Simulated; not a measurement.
# Lattice dynamics of AlAs (F-43m), part 3 of 3

Aim: the vibrations of AlAs (F-43m), their spectra, and whether the structure is stable.

DFT PBE, scalar-relativistic, plane waves, PAW.

So far, highest frequency on the path or at a solved wavevector (cm⁻¹): step 5 (phonons on a q mesh) 381. The relaxed cell has a = 5.728 Å (conventional setting).

## (6) The same by displaced supercells

Finite displacements in a 2×2×2 supercell give force constants from forces alone. They are exact at the wavevectors that the supercell holds, where they check the linear-response result.

Input file input.yaml:

```yaml
crystal:
  lattice:
    - [0.0, 2.8641712014, 2.8641712014]
    - [2.8641712014, 0.0, 2.8641712014]
    - [2.8641712014, 2.8641712014, 0.0]
  atoms:
    - { symbol: Al, position: [0.0, 0.0, 0.0] }
    - { symbol: As, position: [0.25, 0.25, 0.25] }
kpoints:
  mp_grid: { grid: [8, 8, 8] }
hamiltonian:
  xc: pbe
scf:
  occupations: { method: fixed }
output:
  eigenvalues: true
phonons:
  method: fd
  supercell: [2, 2, 2]
  temperatures: { t_max: 1000, t_step: 50 }
  qpath:
    path:
      - [[0.0, 0.0, 0.0], [-0.5, -0.5, 0.0], [-0.375, -0.375, 0.25]]
      - [[-0.375, 0.0, 0.375], [0.0, 0.0, 0.0], [0.0, 0.0, 0.5], [-0.5, -0.25, 0.25], [-0.5, -0.5, 0.0]]
    npoints: 10
  non_analytic_term:
    high_frequency_dielectric_tensor: [[9.4998, 0.0, 0.0], [0.0, 9.4998, 0.0], [0.0, 0.0, 9.4998]]
    born_effective_charges:
      - { species: Al, tensor: [[2.1621, 0.0, 0.0], [0.0, 2.1621, 0.0], [0.0, 0.0, 2.1621]] }
      - { species: As, tensor: [[-2.1621, 0.0, 0.0], [0.0, -2.1621, 0.0], [0.0, 0.0, -2.1621]] }
    source: "zone-centre run at this cell"
```

On the command line:

```sh
dft run input.yaml --threads 4 --pin off --max-ram 7168MiB --backend cpu --events-out ev --progress --plain --runs-dir out
```

Numbers of over 12 decimals in the logs are rounded to 6 here.

Log:

```text
[...]
Crystal: 16 atoms, lattice volume = 375.939 Å³
Basis set: ecut = 420 eV, 7391 PW (Γ), exchange–correlation on 120×120×120 points (8 copies of the dense FFT grid, shifted against one another)
Bands: 88, of which v1, the nominal top of the filled ones, is band 72 counted from 1 (71 counted from 0)
Symmetry: 192 space group operations
k-points: 8 of 64 (time reversal used)
[...]
SCF iter   1: F=—  HF=-43156.915642 eV  |F-HF|=—  |Δ(HF+E_count)|=         —  Δρ=2.10e-8  dr2=1.26e-12  ethr=1.00e-12  ⟨swp⟩=3.0  Hψ=1804  notcnv=0
[...]
SCF iter   2: F=-43156.915642 eV  HF=-43156.915642 eV  |F-HF|=1.46e-11  |Δ(HF+E_count)|=  7.28e-12  Δρ=1.23e-8  dr2=3.34e-13  ethr=1.00e-12  ⟨swp⟩=3.0  Hψ=1692  notcnv=0
SCF 1 converged in 2 iterations: F = -43156.915642 eV  dr2 = 3.34e-13
[...]
Symmetry: 4 space group operations
k-points: 18 of 64 (time reversal used)
[...]
SCF iter   8: F=-43156.915612 eV  HF=-43156.915612 eV  |F-HF|=7.28e-12  |Δ(HF+E_count)|=  1.46e-11  Δρ=9.54e-9  dr2=5.06e-13  ethr=1.00e-12  ⟨swp⟩=5.0  Hψ=5837  notcnv=0
SCF 2 converged in 8 iterations: F = -43156.915612 eV  dr2 = 5.06e-13
[...]
SCF iter   7: F=-43156.915611 eV  HF=-43156.915611 eV  |F-HF|=1.46e-11  |Δ(HF+E_count)|=  8.73e-11  Δρ=2.47e-8  dr2=3.64e-12  ethr=1.00e-12  ⟨swp⟩=4.5  Hψ=6268  notcnv=0
SCF 3 converged in 7 iterations: F = -43156.915611 eV  dr2 = 3.64e-12
[...]
SCF converged after 2 iterations
Free energy (F): -43156.915642 eV
[...]
Internal energy: -43156.915642 eV  (E = F + TS)
E sigma→0 (E₀):  -43156.915642 eV
Fermi energy:    5.983970 eV
[...]
--- Band table (eV; the first three rows and the last of 8) ---
  k-point 0: bands = [... 68 lower, 5.1873, 5.9840, 5.9840, 5.9840, 7.4879, 7.4879, 7.4879, 7.7593, ... 12 higher]
  k-point 1: bands = [... 68 lower, 5.2770, 5.2770, 5.8294, 5.8294, 7.9105, 7.9105, 7.9105, 8.1274, ... 12 higher]
  k-point 2: bands = [... 68 lower, 5.5229, 5.5229, 5.5229, 5.5229, 8.4557, 8.4557, 8.5505, 8.5505, ... 12 higher]
  k-point 7: bands = [... 68 lower, 5.0451, 5.0451, 5.0451, 5.0451, 9.5482, 9.5482, 9.5482, 9.5482, ... 12 higher]
--- Phonons: 2 displaced members + reference (amplitude 0.0025 Å, Σ member SCF iterations 15) ---
  symmetry images taken by strict's conditions (phonons.symmetry_images: auto; settled by no image being taken that strict refuses)
  ASR residual: 1.557e-4 → 0.000e0 eV/Å²; symmetrization residual: 2.599e-5 eV/Å²
  largest component of a force at the reference: 8.5e-17 eV/Å
  ASR residual per site (eV/Å²): 1.56e-4 1.46e-4
  Γ frequencies (cm⁻¹): 0.00 0.00 0.00 345.52 345.52 345.52
[...]
```

It took 29 s on 4 threads of Arm Neoverse V1, shared host; peak memory 1.2 GiB; 1.9 min of CPU time.

This step gave:

| Item | Value |
| --- | --- |
| atoms in the supercell | 16 |
| sum-rule residual before enforcement | 1.56e-4 eV/Å² |

Interpolated from a 2×2×2 supercell, rough between the solved points, with the LO-TO term (at Γ the limit along the path; where Γ stands inside the path, tables give the limit on arrival). Phonon branches along the path, in cm⁻¹:

```csv
point,branch 1,branch 2,branch 3,branch 4,branch 5,branch 6
Γ,0,0,0,346,346,381
halfway,67,67,145,331,331,380
X,98,98,207,315,315,376
halfway,96,114,204,316,316,371
U,92,140,197,320,321,360
jump to K,92,140,197,320,321,360
halfway,58,96,148,336,338,364
Γ,0,0,0,346,346,381
halfway,51,51,139,340,340,370
L,73,73,204,333,333,354
halfway,86,124,197,325,332,351
W,117,132,195,317,328,353
halfway,107,116,201,316,320,367
X,98,98,207,315,315,376
```

The phonon branches as a text plot (rows in cm⁻¹):

```
    373 |****************        ************                 ***
    357 |                ********            *****************
    342 |******              *******************
    326 |      *****    *******                 ***************
    310 |           *****                                ********
    294 |
    278 |
    262 |
    246 |
    230 |
    214 |            *
    199 |         *** ******                   ******************
    183 |        *          ***               *
    167 |       *              *             *
    151 |      *           *    *
    135 |                ** ***             *          *****
    119 |    **        **      * *         *         **  *****
    103 |           ****        * **                *   *    ****
     87 |   *    ***    *****             *        * ***
     71 |      **            *** *  *         *******
     56 |  * **                 ****     *  **
     40 | * *                     ****    **
     24 |  *                        **  **
      8 |**                          ****
         Γ           X  U|K            Γ         L        W     X
```

Tetrahedra on a 20×20×20 mesh, mean over bins of 5 cm-1. Interpolated from a 2×2×2 supercell, rough between the solved points. The phonon density of states by wavenumber; read off at these points:

```csv
wavenumber (cm⁻¹),phonon density of states (1/cm⁻¹/cell)
2,1.0e-5
22,0.00123
38,0.00377
58,0.0109
72,0.0279
82,0.0333
92,0.0331
112,0.0171
128,0.0175
148,0.00409
168,0.007
182,0.0139
192,0.0476
202,0.0118
218,0
238,0
258,0
272,0
292,0
312,2.3e-4
328,0.0856
332,0.122
348,0.00125
352,0.0592
362,0.0300
382,0.00132
```

At Γ the two methods differ by at most 0.0 cm⁻¹.

## (7) What came out

```
space group after relaxation (within 0.01 Å)            : F-43m
volume per atom                                         : 23.5 Å³
gap on the k-mesh                                       : 1.50 eV
highest optical mode at the zone centre (no LO-TO term) : 346 cm⁻¹
top of the zone-centre spectrum with the field          : 381 cm⁻¹
lowest optical zone-centre mode                         : 346 cm⁻¹
mean high-frequency dielectric constant                 : 9.50
mean static dielectric constant                         : 11.6
largest Born charge (third of the trace)                : 2.16 e
lowest mode on the q mesh (acoustic modes at Γ apart)   : 59.9 cm⁻¹
highest frequency on the path or at a solved wavevector : 381 cm⁻¹
zero-point energy per atom                              : 42.5 meV
heat capacity at 300 K                                  : 22.2 J/(mol atoms K)
vibrational entropy at 300 K                            : 28.0 J/(mol atoms K)
Debye temperature (second moment)                       : 472 K
imaginary modes on the 4×4×4 q mesh                     : none
```

The structure is a minimum as far as tested: no mode is imaginary at the 8 irreducible wavevectors of the 4×4×4 mesh, and the softest away from the acoustic zeros lies at 60 cm⁻¹. Without the field, the optical modes at Γ form one degenerate level at 346 cm⁻¹. The highest mode in this list at Γ, 345.5 cm⁻¹, is mostly motion of Al (74 % of the kinetic energy). With the macroscopic field of the longitudinal modes the top of the zone-centre spectrum lies at 381 cm⁻¹, against 346 cm⁻¹ without it. Lattice motion raises the mean dielectric constant from 9.500 to 11.57. The strongest infrared line is at 346 cm⁻¹. On the path and the mesh, the widest gap between branches runs from 207 to 311 cm⁻¹. Finite displacements and linear response differ by 0.0 cm⁻¹ in the highest zone-centre mode. With the field response the log warns that the k mesh is coarse for the force constants too, so the frequencies may not be converged. The program warns that the interpolation holds no quadrupole term, so branches close to Γ can be off in this crystal. These are harmonic frequencies at zero temperature: anharmonic shifts, linewidths and thermal expansion are left out.

[Logs are printed without paths, hosts, clocks, repeated set-up lines and the standing remarks that a program may print on its own settings, such as how far it seeks lower states.]

[Hosts, paths, dates, database ids (printed as entryN), source tags and the programs' standing remarks are cut or masked in the printed files.]
